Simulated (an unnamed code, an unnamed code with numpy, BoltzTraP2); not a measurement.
# CdTe: deformation potentials from strained cells

Aim: how do the band edges of CdTe move and split under small strains?

Program: the unnamed code. Level of theory: DFT LDA, scalar-relativistic, plane waves, PAW. Results are calculated unless marked as measured.

Most raw output is cut from this account.

The database entry behind the starting cell differs from later determinations by our own check (an axis about 1.1 % short against later determinations), so it need not match the best structure at ambient conditions.

### 1. Starting point

The structure is cubic, space group F-43m (No. 216). The conventional cell has a = 6.410 Å, b = 6.410 Å, c = 6.410 Å, α = 90.00°, β = 90.00°, γ = 90.00°. Nearest to Cd lie 4 Te at 2.78 Å. Nearest to Te lie 4 Cd at 2.78 Å. Farther neighbours and most contacts between anions are not listed.

### 2. The cell as tabulated

The cell keeps its given size, so that the results do not carry the functional's error in volume. Symmetry or small forces leave the ions in place.

Contents of input.yaml:

```yaml
crystal:
  lattice:
    - [0.0, 3.205, 3.205]
    - [3.205, 0.0, 3.205]
    - [3.205, 3.205, 0.0]
  atoms:
    - { symbol: Cd, position: [0.0, 0.0, 0.0] }
    - { symbol: Te, position: [0.75, 0.75, 0.75] }
kpoints:
  mp_grid: { grid: [8, 8, 8] }
hamiltonian:
  xc: lda
scf:
  occupations: { method: gaussian, width: 0.02 }
output:
  forces: true
  stress: true
  eigenvalues: true
  populations: true
  write_density: true
  write_potential: true
  elf: true
  volumetric_format: npy
```

Command:

```bash
> dft run input.yaml --threads 2 --pin off --max-ram 5120MiB --backend cpu --events-out ev --progress --plain --runs-dir out
```

The job ended after 1 s (2 threads of AMD EPYC 9R45, shared host; peak memory 0.4 GiB; 1.9 s of CPU time).

This step gave:

```
free energy                         : -14945.8109 eV
pressure                            : -0.02861 GPa
energy per atom                     : -7472.9054 eV
volume per atom                     : 32.92 Å³
VBM k                               : 0, 0, 0
CBM k                               : 0, 0, 0
gap on the ground-state mesh        : 0.6112 eV
direct gap on the ground-state mesh : 0.6112 eV
```

At this level the gap is 0.61 eV on the k-mesh of the self-consistent run, which can miss the band edges.

### 3. Curvature at the band edges

The curvature is taken from levels at small steps around each extremum, in 13 directions and at two step lengths.

input.yaml, the sections that differ from step 2:

```yaml
scf:
  occupations: { method: gaussian, width: 0.01 }
  n_extra_bands: 8
output:
  eigenvalues: true
  eigenstates:
    kpoints:
      - [0.0, 0.0, 0.0]
      - [0.0, 0.004080733, 0.004080733]
      - [0.004080733, 0.0, 0.004080733]
      - [0.004080733, 0.004080733, 0.0]
      - [0.002885514, 0.002885514, 0.005771028]
      - [-0.002885514, 0.002885514, 0.0]
      - [0.002885514, 0.005771028, 0.002885514]
      - [-0.002885514, 0.0, 0.002885514]
      [... 98 more points cut here ...]
checkpoint:
  read: start.run
  write: ck
  compress: false
  write_wavefunctions: false
  write_every: 100000
# crystal, kpoints, hamiltonian: as in step 2
```

Wall time 3.5 s (2 threads); peak memory 0.42 GiB; 6 s of CPU time.

This step gave:

- gap: 0.6112 eV
- least direct gap at the extrema: 0.6112 eV

Principal masses from central differences at 0.008 and 0.03 1/Å; none where several bands meet, where no mass tensor could be fitted or where the gap at the point is too small for a parabola. Band extrema:

| band | point | k1 | k2 | k3 | valleys in the zone | degeneracy | E - E_VBM (eV) | direct gap there (eV) | m1 (m_e) | m2 (m_e) | m3 (m_e) | DOS mass of one valley (m_e) | conductivity mass (m_e) | non-parabolicity (1/eV) |
| --- | --- | --- | --- | --- | --- | --- | --- | --- | --- | --- | --- | --- | --- | --- |
| conduction | Γ | 0 | 0 | 0 | 1 | 1 | 0.6112 | 0.6112 | 0.0501 | 0.0501 | 0.0501 | 0.0501 | 0.0501 | 1.6 |
| valence | Γ | 0 | 0 | 0 | 1 | 3 | 0 | 0.6112 | - | - | - | - | - | - |

The refined gap is 0.611 eV, within a few meV of the value on the ground-state mesh. The valence top is threefold here, which spin–orbit coupling would split.

### 4. Strained cell: uniform, +0.5 %

Uniform scaling of the cell gives the volume potentials and the stiffness against it.

The cell differs from the one that the last finished run ended in (a 4.533 → 4.555 Å, b 4.533 → 4.555 Å, c 4.533 → 4.555 Å).

Contents of input.yaml:

```yaml
crystal:
  lattice:
    - [0.0, 3.221025, 3.221025]
    - [3.221025, 0.0, 3.221025]
    - [3.221025, 3.221025, 0.0]
  atoms:
    - { symbol: Cd, position: [0.0, 0.0, 0.0] }
    - { symbol: Te, position: [0.75, 0.75, 0.75] }
kpoints:
  mp_grid: { grid: [6, 6, 6] }
hamiltonian:
  xc: lda
scf:
  occupations: { method: gaussian, width: 0.01 }
  n_extra_bands: 8
output:
  forces: true
  stress: true
  eigenvalues: true
  eigenstates: { kpoints: [[0.0, 0.0, 0.0], [0.0, 0.0, 0.0]] }
  write_potential: true
  volumetric_format: npy
```

It took 0.72 s on 2 threads; peak memory 0.36 GiB; 1.3 s of CPU time.

From the run's Fermi level; bands 1 to 18 are filled. Levels at the listed points:

| k1 | k2 | k3 | band 16 (eV) | band 17 (eV) | band 18 (eV) | band 19 (eV) | band 20 (eV) | band 21 (eV) |
| --- | --- | --- | --- | --- | --- | --- | --- | --- |
| 0 | 0 | 0 | -0.2818 | -0.2818 | -0.2818 | 0.2816 | 4.24 | 4.24 |
| 0 | 0 | 0 | -0.2818 | -0.2818 | -0.2818 | 0.2816 | 4.24 | 4.24 |

The pressure is -0.68 GPa.

The run ends at a pressure of -0.68 GPa.

### 5. Strained cell: uniform, -0.5 %

The same strain reversed: the difference of the two runs gives the linear term.

The cell differs from the one that the last finished run ended in (a 4.555 → 4.510 Å, b 4.555 → 4.510 Å, c 4.555 → 4.510 Å).

Changes to input.yaml since step 4:

```diff
@@ -2,5 +2,5 @@
   lattice:
-    - [0.0, 3.221025, 3.221025]
-    - [3.221025, 0.0, 3.221025]
-    - [3.221025, 3.221025, 0.0]
+    - [0.0, 3.188975, 3.188975]
+    - [3.188975, 0.0, 3.188975]
+    - [3.188975, 3.188975, 0.0]
   atoms:
```

It took 0.75 s on 2 threads; peak memory 0.39 GiB.

From the run's Fermi level; bands 1 to 18 are filled. Levels at the listed points:

| k1 | k2 | k3 | band 16 (eV) | band 17 (eV) | band 18 (eV) | band 19 (eV) | band 20 (eV) | band 21 (eV) |
| --- | --- | --- | --- | --- | --- | --- | --- | --- |
| 0 | 0 | 0 | -0.3273 | -0.3273 | -0.3273 | 0.3271 | 4.173 | 4.173 |
| 0 | 0 | 0 | -0.3273 | -0.3273 | -0.3273 | 0.3271 | 4.173 | 4.173 |

The pressure is 0.71 GPa.

The run ends at a pressure of 0.71 GPa.

### 6. Strained cell: along z, +0.5 %

A stretch along z lowers the symmetry: it can split degenerate edges and shift valleys on the z axis against those on x and y.

The cell differs from the one that the last finished run ended in (a 4.510 → 4.544 Å, b 4.510 → 4.544 Å, c 4.510 → 4.533 Å).

Changes to input.yaml since step 5:

```diff
@@ -2,5 +2,5 @@
   lattice:
-    - [0.0, 3.188975, 3.188975]
-    - [3.188975, 0.0, 3.188975]
-    - [3.188975, 3.188975, 0.0]
+    - [0.0, 3.205, 3.221025]
+    - [3.205, 0.0, 3.221025]
+    - [3.205, 3.205, 0.0]
   atoms:
```

Run time: 1.2 s. Hardware: 2 threads; peak memory 0.42 GiB.

From the run's Fermi level; bands 1 to 18 are filled. Levels at the listed points:

| k1 | k2 | k3 | band 16 (eV) | band 17 (eV) | band 18 (eV) | band 19 (eV) | band 20 (eV) | band 21 (eV) |
| --- | --- | --- | --- | --- | --- | --- | --- | --- |
| 0 | 0 | 0 | -0.3112 | -0.2939 | -0.2939 | 0.2938 | 4.215 | 4.215 |
| 0 | 0 | 0 | -0.3112 | -0.2939 | -0.2939 | 0.2938 | 4.215 | 4.215 |

The run ends at a pressure of -0.24 GPa.

### 7. Strained cell: along z, -0.5 %

The cell differs from the one that the last finished run ended in (a 4.544 → 4.521 Å, b 4.544 → 4.521 Å, γ 59.8 → 60.2°).

Changes to input.yaml since step 6:

```diff
@@ -2,4 +2,4 @@
   lattice:
-    - [0.0, 3.205, 3.221025]
-    - [3.205, 0.0, 3.221025]
+    - [0.0, 3.205, 3.188975]
+    - [3.205, 0.0, 3.188975]
     - [3.205, 3.205, 0.0]
```

The job ended after 1.1 s (2 threads; peak memory 0.42 GiB; 2.1 s of CPU time).

From the run's Fermi level; bands 1 to 18 are filled. Levels at the listed points:

| k1 | k2 | k3 | band 16 (eV) | band 17 (eV) | band 18 (eV) | band 19 (eV) | band 20 (eV) | band 21 (eV) |
| --- | --- | --- | --- | --- | --- | --- | --- | --- |
| 0 | 0 | 0 | -0.3234 | -0.3234 | -0.3062 | 0.3062 | 4.189 | 4.191 |
| 0 | 0 | 0 | -0.3234 | -0.3234 | -0.3062 | 0.3062 | 4.189 | 4.191 |

The run ends at a pressure of 0.22 GPa.

### 8. Strained cell: shear along [111], +0.5 %

A shear along [111] gives the trigonal potential and C44. The ions follow it, since the sublattices can shift against each other.

The cell differs from the one that the last finished run ended in (a 4.521 → 4.555 Å, b 4.521 → 4.555 Å, c 4.533 → 4.555 Å, α 59.9 → 59.3°, β 59.9 → 59.3°, γ 60.2 → 59.3°).

input.yaml, the sections that differ from step 7:

```yaml
crystal:
  lattice:
    - [0.03205, 3.221025, 3.221025]
    - [3.221025, 0.03205, 3.221025]
    - [3.221025, 3.221025, 0.03205]
  atoms:
    - { symbol: Cd, position: [0.0, 0.0, 0.0] }
    - { symbol: Te, position: [0.75, 0.75, 0.75] }
relax:
  adjacent_minimum: "off"
  f_tol: 0.002
  max_steps: 30
# kpoints, hamiltonian, scf, output: as in step 7
```

Run time: 3.5 s. Hardware: 2 threads; peak memory 0.44 GiB; 6.8 s of CPU time.

From the run's Fermi level; bands 1 to 18 are filled. Levels at the listed points:

| k1 | k2 | k3 | band 16 (eV) | band 17 (eV) | band 18 (eV) | band 19 (eV) | band 20 (eV) | band 21 (eV) |
| --- | --- | --- | --- | --- | --- | --- | --- | --- |
| 0 | 0 | 0 | -0.3747 | -0.2896 | -0.2896 | 0.2895 | 4.107 | 4.242 |
| 0 | 0 | 0 | -0.3747 | -0.2896 | -0.2896 | 0.2895 | 4.107 | 4.242 |

The relaxation ends 0.6 meV an atom lower, with a largest force component of 2.6e-4 eV/Å.

### 9. Strained cell: shear along [111], -0.5 %

The opposite sign, so that central differences cancel the even orders.

The cell differs from the one that the last finished run ended in (a 4.555 → 4.510 Å, b 4.555 → 4.510 Å, c 4.555 → 4.510 Å, α 59.3 → 60.7°, β 59.3 → 60.7°, γ 59.3 → 60.7°).

Changes to input.yaml since step 8:

```diff
@@ -2,5 +2,5 @@
   lattice:
-    - [0.03205, 3.221025, 3.221025]
-    - [3.221025, 0.03205, 3.221025]
-    - [3.221025, 3.221025, 0.03205]
+    - [-0.03205, 3.188975, 3.188975]
+    - [3.188975, -0.03205, 3.188975]
+    - [3.188975, 3.188975, -0.03205]
   atoms:
```

Wall time 3.3 s (2 threads); peak memory 0.44 GiB; 6.3 s of CPU time.

From the run's Fermi level; bands 1 to 18 are filled. Levels at the listed points:

| k1 | k2 | k3 | band 16 (eV) | band 17 (eV) | band 18 (eV) | band 19 (eV) | band 20 (eV) | band 21 (eV) |
| --- | --- | --- | --- | --- | --- | --- | --- | --- |
| 0 | 0 | 0 | -0.3554 | -0.3554 | -0.2784 | 0.2784 | 4.137 | 4.137 |
| 0 | 0 | 0 | -0.3554 | -0.3554 | -0.2784 | 0.2784 | 4.137 | 4.137 |

The relaxation ends 0.7 meV an atom lower, with a largest force component of 5.4e-4 eV/Å.

### 10. Deformation potentials

Levels of different cells share no zero. Differences between bands need none; single edges are taken against the potential at the nuclei and a deep semicore band.

This step: DFT LDA, scalar-relativistic, plane waves, PAW (unnamed code with numpy post-processing).

Numbers from this step:

```
bulk modulus                            : 46.2 GPa
conduction volume potential             : -5.802 eV, from the deepest semicore band
valence volume potential                : -2.766 eV, from the deepest semicore band
C11                                     : 58.5 GPa
C12                                     : 40 GPa
C44                                     : 21.4 GPa
shear deformation potential b           : -1.152 eV (Bir-Pikus, valence band at Γ)
shear deformation potential d           : -3.121 eV (Bir-Pikus, valence band at Γ)
volume deformation potential of the gap : -3.036 eV, dE_gap/dlnV
pressure coefficient of the gap         : 65.7 meV/GPa
```

Central differences at +-0.005; hydro per unit volume strain; trig: xy = yz = xz; mean over a degenerate set; potential at the nuclei: smooth potential under a Gaussian of 0.2 Å, mean over atoms; neither reference gives absolute potentials. Deformation, by row:

| strain | band | point | kx (Å⁻¹) | ky (Å⁻¹) | kz (Å⁻¹) | dE/d(strain), from the electrostatic potential at the nuclei (eV) | the same from the deepest semicore band (eV) | lowest branch less the mean (eV) | highest branch less the mean (eV) |
| --- | --- | --- | --- | --- | --- | --- | --- | --- | --- |
| hydro | conduction | Γ | 0 | 0 | 0 | -5.674 | -5.802 | - | - |
| hydro | valence | Γ | 0 | 0 | 0 | -2.638 | -2.766 | 0 | 0 |
| zz | conduction | Γ | 0 | 0 | 0 | -5.668 | -5.801 | - | - |
| zz | valence | Γ | 0 | 0 | 0 | -2.632 | -2.765 | -2.304 | 1.152 |
| trig | conduction | Γ | 0 | 0 | 0 | -0.054 | -0.052 | - | - |
| trig | valence | Γ | 0 | 0 | 0 | 0.016 | 0.018 | -10.81 | 5.406 |

One per cent more volume, by uniform scaling, moves the gap of 0.61 eV by -30 meV.

### 11. Results

```json
{
 "bulk modulus": "46.2 GPa",
 "conduction volume potential": "-5.802 eV, from the deepest semicore band",
 "valence volume potential": "-2.766 eV, from the deepest semicore band",
 "C11": "58.5 GPa",
 "C12": "40 GPa",
 "C44": "21.4 GPa",
 "shear deformation potential b": "-1.152 eV (Bir-Pikus, valence band at Γ)",
 "shear deformation potential d": "-3.121 eV (Bir-Pikus, valence band at Γ)",
 "volume deformation potential of the gap": "-3.036 eV, dE_gap/dlnV",
 "pressure coefficient of the gap": "65.7 meV/GPa"
}
```

**Reading.** The gap changes by -3.04 eV per unit of uniform volume strain, and by 66 meV per GPa of hydrostatic pressure. Uniform shrinking of the cell opens the gap. Differences between bands need no reference. Shifts of a single edge depend on the reference, and neither one used here is absolute. Spin–orbit coupling is left out, which can shift and split bands of the heavier elements.

[Launcher and loader lines and one remark on files are left out of these logs.]

[Logs are printed without paths, hosts, clocks, repeated set-up lines and the standing remarks that a program may print on its own settings, such as how far it seeks lower states.]

[Hosts, paths, dates, database ids (printed as entryN), source tags and the programs' standing remarks are cut or masked in the printed files.]
